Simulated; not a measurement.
**CsSnI3: what the settings do to the optical spectrum**

Aim: to see which settings the spectrum of CsSnI3 depends on, and what each costs. The cell comes from an older database entry, whose edges can differ from later determinations, mostly by under a per cent.

Program: an electronic-structure code. Level of theory: DFT, PBE, plane-wave PAW, default files, scalar-relativistic, independent-particle optical response without local fields. Results are calculated unless marked as measured.

The database entry behind the starting cell lists a temperature of 500 K, so it need not match the best structure at ambient conditions.

## 1. Starting point

It takes space group Pm-3m (No. 221, cubic). Conventional cell: a = 6.206 Å, b = 6.206 Å, c = 6.206 Å, α = 90.00°, β = 90.00°, γ = 90.00°. Nearest to Cs lie 12 I at 4.39 Å. Nearest to I lie 2 Sn at 3.10 Å and 4 Cs at 4.39 Å. Sn has 6 I at 3.10 Å nearest. Farther neighbours and most contacts between anions are not listed.

## 2. Spectrum

With the density converged, the vertical transitions are summed over the zone.

Contents of input.yaml:

```yaml
crystal:
  lattice:
    - [6.2057, 0.0, 0.0]
    - [0.0, 6.2057, 0.0]
    - [0.0, 0.0, 6.2057]
  atoms:
    - { symbol: Cs, position: [0.0, 0.0, 0.0] }
    - { symbol: I, position: [0.5, 0.5, 0.0] }
    - { symbol: I, position: [0.5, 0.0, 0.5] }
    - { symbol: I, position: [0.0, 0.5, 0.5] }
    - { symbol: Sn, position: [0.5, 0.5, 0.5] }
kpoints:
  mp_grid: { grid: [4, 4, 4] }
scf:
  occupations: { method: fixed }
hamiltonian:
  xc: pbe
  pseudopotentials: { kind: paw }
output:
  optics:
    e_range: [0, 14]
    de: 0.05
    sigma: 0.1
    nscf_kmesh: { grid: [4, 4, 4] }
    bands: { spectra_wanted_up_to: 14 }
```

Command:

```sh
$ dft run input.yaml --threads 4 --pin off --max-ram 8192MiB --backend cpu --events-out ev --progress --plain --runs-dir out
```

Numbers of over 12 decimals in the logs are rounded to 6 here.

Log:

```text
[...]
Crystal: 5 atoms, lattice volume = 238.986 Å³
Basis set: ecut = 420 eV, 4697 PW (Γ)
Bands: 45, of which v1, the nominal top of the filled ones, is band 37 counted from 1 (36 counted from 0)
[...]
Space group: Pm-3m (ITA 221), of the structure as read, at distance tolerance 6.2e-5 Å
k-points: 10 of 64
[...]
preconditioner: auto → Resta (q_TF=auto, 2.244 Å⁻¹)  ε∞=3.0  [insulator: Δε(μ)=0.313 eV  Ē_g=9.688 eV  n_scr=32 (ndim 8)  ℏωp=13.6 eV  f_vac=0.147  ε∞_Penn≈3.0]
[...]
SCF 1 converged in 9 iterations: F = -34238.399599 eV  dr2 = 3.86e-12
[...]
SCF converged after 9 iterations
Free energy (F): -34238.399599 eV
[...]
Fermi energy:    5.314252 eV
[...]
(head of the table of spectra)
# eps_inf(xx yy zz) = 9.985214 9.985214 9.985214
# eps_inf_bands = all
# eps_inf_summed_bands(xx yy zz) = 9.924438 9.924438 9.924438
# eps_inf_completed(xx yy zz) = 9.985214 9.985214 9.985214
# k_sum = mesh_cells
# eps2_relative_error = 0.0023
# eps_inf_relative_error = 0.0038
# f_sum_n_eff(xx yy zz) = 41.870691 41.870691 41.870691 of n_electrons = 74.000000
# f_sum_n_eff_momentum_only(xx yy zz) = 31.205646 31.205646 31.205646
# n_bands = 105
# n_bands_set_by = photon_energy
# valid_up_to_ev = 20.336885
# evaluated_top_ev = 66.500000
# all_electron_strengths = true
# band_completion = completed
# lanczos_steps = 6
# wanted_up_to_ev = 14.000000
# change_inside_cells = 0.0001 (estimated)
```

It took 75 s on 4 threads of Intel Xeon at 2.50GHz (Skylake/Cascade Lake), shared host; peak memory 1.7 GiB.

This step gave:

| Item | Value |
| --- | --- |
| electronic dielectric constant ε∞, mean over x, y and z (by symmetry where fewer were run) | 9.985 |
| absorption onset, first axis (α over 10⁴ cm⁻¹, or the direct gap if that lies higher) | 0.4411 eV |
| main peak of Im epsilon, first axis | 2.533 eV |
| photocurrent from vertical transitions in a film 500 nm thick on a perfect mirror (two passes), AM1.5G, no front reflection, all carriers collected | 65.95 mA/cm² |
| least direct gap on the mesh | 0.3067 eV |
| bands summed | 105 |
| spectra valid up to | 20.34 eV |
| program's estimate of the k-sum error in Im epsilon | 0.23 % |
| electrons in the f-sum | 41.87 |

The Im ε, any direction has structure finer than the step of the table below, so its rows give means over 0.5 eV, whole bins alone (the curve runs from 0 to 14 eV). Peaks (eV: height): 2.55: 8.55, 6.10: 5.92, 8.20: 4.49, 13.35: 2.39.

Im ε, any direction against photon energy; means over each step:

photon energy (eV), Im ε, any direction and a bar from the least value:
```
      0.5       1.53 ##
      1.0       3.21 ##########
      1.5       6.67 ########################
      2.0       7.59 ############################
      2.5       7.96 ##############################
      3.0       4.93 #################
      3.5       4.40 ###############
      4.0       2.61 #######
      4.5       2.07 #####
      5.0       2.25 ######
      5.5       2.75 ########
      6.0       5.39 ###################
      6.5       4.87 #################
      7.0       3.08 #########
      7.5       2.92 ########
      8.0       3.69 ############
      8.5       3.53 ###########
      9.0       2.55 #######
      9.5       1.73 ###
     10.0       1.67 ###
     10.5       1.44 ##
     11.0       1.06 
     11.5       1.22 #
     12.0       0.95 
     12.5       1.31 ##
     13.0       1.68 ###
     13.5       2.06 #####
```

## 3. Scissors of 0.4 eV

A scissors shift moves all empty bands up rigidly, as a cheap stand-in for the quasiparticle correction.

Changes to input.yaml since step 2:

```diff
@@ -23,2 +23,3 @@
     sigma: 0.1
+    scissors: 0.4
     nscf_kmesh: { grid: [4, 4, 4] }
```

Log:

```text
[...]
Crystal: 5 atoms, lattice volume = 238.986 Å³
Basis set: ecut = 420 eV, 4697 PW (Γ)
Bands: 45, of which v1, the nominal top of the filled ones, is band 37 counted from 1 (36 counted from 0)
[...]
k-points: 10 of 64
[...]
SCF 1 converged in 9 iterations: F = -34238.399599 eV  dr2 = 3.86e-12
[...]
SCF converged after 9 iterations
Free energy (F): -34238.399599 eV
[...]
Fermi energy:    5.314252 eV
[...]
(head of the table of spectra)
# eps_inf(xx yy zz) = 8.392003 8.392003 8.392003
# eps_inf_bands = all
# eps_inf_summed_bands(xx yy zz) = 8.328121 8.328121 8.328121
# eps_inf_completed(xx yy zz) = 8.392003 8.392003 8.392003
# k_sum = mesh_cells
# eps2_relative_error = 0.0023
# eps_inf_relative_error = 0.0039
# f_sum_n_eff(xx yy zz) = 40.728502 40.728502 40.728502 of n_electrons = 74.000000
# f_sum_n_eff_momentum_only(xx yy zz) = 30.945760 30.945760 30.945760
# n_bands = 101
# n_bands_set_by = photon_energy
# valid_up_to_ev = 20.068271
# evaluated_top_ev = 66.200000
# all_electron_strengths = true
# band_completion = completed
# lanczos_steps = 6
# wanted_up_to_ev = 14.000000
# change_inside_cells = 0.0002 (estimated)
```

Run time: 71 s. Hardware: 4 threads; peak memory 1.6 GiB; 4.4 min of CPU time.

This step gave:

| Property | Result |
| --- | --- |
| electronic dielectric constant ε∞, mean over x, y and z (by symmetry where fewer were run) | 8.392 |
| absorption onset, first axis (α over 10⁴ cm⁻¹, or the direct gap if that lies higher) | 0.7468 eV |
| main peak of Im epsilon, first axis | 2.933 eV |
| centre of weight of the strongest loss peak in the window | 11.55 eV |
| photocurrent from vertical transitions in a film 500 nm thick on a perfect mirror (two passes), AM1.5G, no front reflection, all carriers collected | 57.48 mA/cm² |
| least direct gap on the mesh | 0.7067 eV |
| bands summed | 101 |
| spectra valid up to | 20.07 eV |
| electrons in the f-sum | 40.73 |

The Im ε has structure finer than the step of the table below, so its rows give means over 0.5 eV, whole bins alone (the curve runs from 0 to 14 eV). Peaks (eV: height): base run 2.55: 8.55, 6.10: 5.92, 8.20: 4.49, 13.35: 2.39; scissors of 0.4 eV 2.95: 8.55, 6.50: 5.92, 8.60: 4.49, 13.75: 2.39.

The runs together. Table of Im ε by photon energy; means over each step:

```tsv
photon energy (eV)	base run	scissors of 0.4 eV
0.5	1.53	0.116
1.0	3.21	1.93
1.5	6.67	3.66
2.0	7.59	7.27
2.5	7.96	7.65
3.0	4.93	7.43
3.5	4.40	4.94
4.0	2.61	3.95
4.5	2.07	2.41
5.0	2.25	2.08
5.5	2.75	2.24
6.0	5.39	3.23
6.5	4.87	5.60
7.0	3.08	4.46
7.5	2.92	2.98
8.0	3.69	2.88
8.5	3.53	3.96
9.0	2.55	3.27
9.5	1.73	2.38
10.0	1.67	1.67
10.5	1.44	1.67
11.0	1.06	1.36
11.5	1.22	1.07
12.0	0.950	1.16
12.5	1.31	0.963
13.0	1.68	1.44
13.5	2.06	1.80
```

ε∞ goes from 9.99 to 8.39, the least direct gap goes from 0.307 to 0.707 eV, the onset goes from 0.441 to 0.747 eV and the main peak goes from 2.53 to 2.93 eV, at about the same cost.

## 4. Scissors of 0.8 eV

The gap is opened by hand; the transitions move up and the static response falls.

Changes to input.yaml since step 3:

```diff
@@ -23,3 +23,3 @@
     sigma: 0.1
-    scissors: 0.4
+    scissors: 0.8
     nscf_kmesh: { grid: [4, 4, 4] }
```

Log:

```text
[...]
Crystal: 5 atoms, lattice volume = 238.986 Å³
Basis set: ecut = 420 eV, 4697 PW (Γ)
Bands: 45, of which v1, the nominal top of the filled ones, is band 37 counted from 1 (36 counted from 0)
[...]
k-points: 10 of 64
[...]
SCF 1 converged in 9 iterations: F = -34238.399599 eV  dr2 = 3.86e-12
[...]
SCF converged after 9 iterations
Free energy (F): -34238.399599 eV
[...]
Fermi energy:    5.314252 eV
[...]
(head of the table of spectra)
# eps_inf(xx yy zz) = 7.427535 7.427535 7.427535
# eps_inf_bands = all
# eps_inf_summed_bands(xx yy zz) = 7.364157 7.364157 7.364157
# eps_inf_completed(xx yy zz) = 7.427535 7.427535 7.427535
# k_sum = mesh_cells
# eps2_relative_error = 0.0023
# eps_inf_relative_error = 0.0039
# f_sum_n_eff(xx yy zz) = 40.728502 40.728502 40.728502 of n_electrons = 74.000000
# f_sum_n_eff_momentum_only(xx yy zz) = 30.945760 30.945760 30.945760
# n_bands = 101
# n_bands_set_by = photon_energy
# valid_up_to_ev = 20.468271
# evaluated_top_ev = 66.600000
# all_electron_strengths = true
# band_completion = completed
# lanczos_steps = 6
# wanted_up_to_ev = 14.000000
# change_inside_cells = 0.0002 (estimated)
```

Run time: 67 s. Hardware: 4 threads; peak memory 1.6 GiB.

Numbers from this step:

```
electronic dielectric constant ε∞, mean over x, y and z (by symmetry where fewer were run)                                                          : 7.428
absorption onset, first axis (α over 10⁴ cm⁻¹, or the direct gap if that lies higher)                                                               : 1.109 eV
main peak of Im epsilon, first axis                                                                                                                 : 3.333 eV
photocurrent from vertical transitions in a film 500 nm thick on a perfect mirror (two passes), AM1.5G, no front reflection, all carriers collected : 43.06 mA/cm²
least direct gap on the mesh                                                                                                                        : 1.107 eV
spectra valid up to                                                                                                                                 : 20.47 eV
```

The Im ε has structure finer than the step of the table below, so its rows give means over 0.5 eV, whole bins alone (the curve runs from 0 to 14 eV). Peaks (eV: height): base run 2.55: 8.55, 6.10: 5.92, 8.20: 4.49, 13.35: 2.39; scissors of 0.8 eV 3.35: 8.55, 6.90: 5.92, 9.00: 4.49.

The runs together. The Im ε by photon energy; means over each step:

```tsv
photon energy (eV)	base run	scissors of 0.8 eV
0.5	1.53	0
1.0	3.21	0.358
1.5	6.67	2.25
2.0	7.59	4.23
2.5	7.96	7.63
3.0	4.93	7.80
3.5	4.40	6.73
4.0	2.61	4.99
4.5	2.07	3.51
5.0	2.25	2.25
5.5	2.75	2.12
6.0	5.39	2.23
6.5	4.87	3.83
7.0	3.08	5.65
7.5	2.92	4.03
8.0	3.69	2.95
8.5	3.53	2.90
9.0	2.55	4.08
9.5	1.73	3.06
10.0	1.67	2.19
10.5	1.44	1.64
11.0	1.06	1.63
11.5	1.22	1.27
12.0	0.950	1.13
12.5	1.31	1.09
13.0	1.68	1.00
13.5	2.06	1.54
```

ε∞ goes from 9.99 to 7.43, the least direct gap goes from 0.307 to 1.11 eV, the onset goes from 0.441 to 1.11 eV and the main peak goes from 2.53 to 3.33 eV, at about the same cost.

## 5. Scissors of 1.2 eV

Changes to input.yaml since step 4:

```diff
@@ -23,3 +23,3 @@
     sigma: 0.1
-    scissors: 0.8
+    scissors: 1.2
     nscf_kmesh: { grid: [4, 4, 4] }
```

Log:

```text
[...]
Crystal: 5 atoms, lattice volume = 238.986 Å³
Basis set: ecut = 420 eV, 4697 PW (Γ)
Bands: 45, of which v1, the nominal top of the filled ones, is band 37 counted from 1 (36 counted from 0)
[...]
k-points: 10 of 64
[...]
SCF 1 converged in 9 iterations: F = -34238.399599 eV  dr2 = 3.86e-12
[...]
SCF converged after 9 iterations
Free energy (F): -34238.399599 eV
[...]
Fermi energy:    5.314252 eV
[...]
(head of the table of spectra)
# eps_inf(xx yy zz) = 6.740567 6.740567 6.740567
# eps_inf_bands = all
# eps_inf_summed_bands(xx yy zz) = 6.674284 6.674284 6.674284
# eps_inf_completed(xx yy zz) = 6.740567 6.740567 6.740567
# k_sum = mesh_cells
# eps2_relative_error = 0.0024
# eps_inf_relative_error = 0.0038
# f_sum_n_eff(xx yy zz) = 39.738307 39.738307 39.738307 of n_electrons = 74.000000
# f_sum_n_eff_momentum_only(xx yy zz) = 30.679970 30.679970 30.679970
# n_bands = 97
# n_bands_set_by = photon_energy
# valid_up_to_ev = 19.635678
# evaluated_top_ev = 66.400000
# all_electron_strengths = true
# band_completion = completed
# lanczos_steps = 7
# wanted_up_to_ev = 14.000000
# change_inside_cells = 0.0003 (estimated)
```

Elapsed: 70 s, on 4 threads; peak memory 1.6 GiB.

Numbers from this step:

| Property | Result |
| --- | --- |
| electronic dielectric constant ε∞, mean over x, y and z (by symmetry where fewer were run) | 6.741 |
| absorption onset, first axis (α over 10⁴ cm⁻¹, or the direct gap if that lies higher) | 1.507 eV |
| main peak of Im epsilon, first axis | 3.733 eV |
| photocurrent from vertical transitions in a film 500 nm thick on a perfect mirror (two passes), AM1.5G, no front reflection, all carriers collected | 28.30 mA/cm² |
| least direct gap on the mesh | 1.507 eV |
| bands summed | 97 |
| spectra valid up to | 19.64 eV |
| program's estimate of the k-sum error in Im epsilon | 0.24 % |
| electrons in the f-sum | 39.74 |

The Im ε has structure finer than the step of the table below, so its rows give means over 0.5 eV, whole bins alone (the curve runs from 0 to 14 eV). Peaks (eV: height): base run 2.55: 8.55, 6.10: 5.92, 8.20: 4.49, 13.35: 2.39; scissors of 1.2 eV 3.75: 8.55, 7.30: 5.92, 9.40: 4.49.

The runs together. Table of Im ε by photon energy; means over each step:

```tsv
photon energy (eV)	base run	scissors of 1.2 eV
0.5	1.53	0
1.0	3.21	0
1.5	6.67	0.698
2.0	7.59	2.53
2.5	7.96	5.01
3.0	4.93	7.71
3.5	4.40	8.01
4.0	2.61	5.97
4.5	2.07	4.94
5.0	2.25	3.14
5.5	2.75	2.16
6.0	5.39	2.17
6.5	4.87	2.28
7.0	3.08	4.46
7.5	2.92	5.51
8.0	3.69	3.63
8.5	3.53	2.94
9.0	2.55	3.05
9.5	1.73	4.02
10.0	1.67	2.88
10.5	1.44	2.02
11.0	1.06	1.64
11.5	1.22	1.57
12.0	0.950	1.18
12.5	1.31	1.19
13.0	1.68	1.01
13.5	2.06	1.07
```

ε∞ goes from 9.99 to 6.74, the least direct gap goes from 0.307 to 1.51 eV, the onset goes from 0.441 to 1.51 eV and the main peak goes from 2.53 to 3.73 eV, at about the same cost.

## 6. Scissors of 1.6 eV

Changes to input.yaml since step 5:

```diff
@@ -23,3 +23,3 @@
     sigma: 0.1
-    scissors: 1.2
+    scissors: 1.6
     nscf_kmesh: { grid: [4, 4, 4] }
```

Log:

```text
[...]
Crystal: 5 atoms, lattice volume = 238.986 Å³
Basis set: ecut = 420 eV, 4697 PW (Γ)
Bands: 45, of which v1, the nominal top of the filled ones, is band 37 counted from 1 (36 counted from 0)
[...]
k-points: 10 of 64
[...]
SCF 1 converged in 9 iterations: F = -34238.399599 eV  dr2 = 3.86e-12
[...]
SCF converged after 9 iterations
Free energy (F): -34238.399599 eV
[...]
Fermi energy:    5.314252 eV
[...]
(head of the table of spectra)
# eps_inf(xx yy zz) = 6.214544 6.214544 6.214544
# eps_inf_bands = all
# eps_inf_summed_bands(xx yy zz) = 6.147868 6.147868 6.147868
# eps_inf_completed(xx yy zz) = 6.214544 6.214544 6.214544
# k_sum = mesh_cells
# eps2_relative_error = 0.0024
# eps_inf_relative_error = 0.0038
# f_sum_n_eff(xx yy zz) = 39.498923 39.498923 39.498923 of n_electrons = 74.000000
# f_sum_n_eff_momentum_only(xx yy zz) = 30.605069 30.605069 30.605069
# n_bands = 96
# n_bands_set_by = photon_energy
# valid_up_to_ev = 19.678183
# evaluated_top_ev = 66.400000
# all_electron_strengths = true
# band_completion = completed
# lanczos_steps = 7
# wanted_up_to_ev = 14.000000
# change_inside_cells = 0.0003 (estimated)
```

Wall time 70 s (4 threads); peak memory 1.7 GiB.

Read-outs, printed or worked out from the files:

| Quantity | Value |
| --- | --- |
| electronic dielectric constant ε∞, mean over x, y and z (by symmetry where fewer were run) | 6.215 |
| absorption onset, first axis (α over 10⁴ cm⁻¹, or the direct gap if that lies higher) | 1.907 eV |
| main peak of Im epsilon, first axis | 4.133 eV |
| photocurrent from vertical transitions in a film 500 nm thick on a perfect mirror (two passes), AM1.5G, no front reflection, all carriers collected | 16.62 mA/cm² |
| least direct gap on the mesh | 1.907 eV |
| bands summed | 96 |
| spectra valid up to | 19.68 eV |
| electrons in the f-sum | 39.50 |

(Continued in part 2 of 2.)

[Logs are printed without paths, hosts, clocks, repeated set-up lines and the standing remarks that a program may print on its own settings, such as how far it seeks lower states.]

[Hosts, paths, dates, database ids (printed as entryN), source tags and the programs' standing remarks are cut or masked in the printed files.]
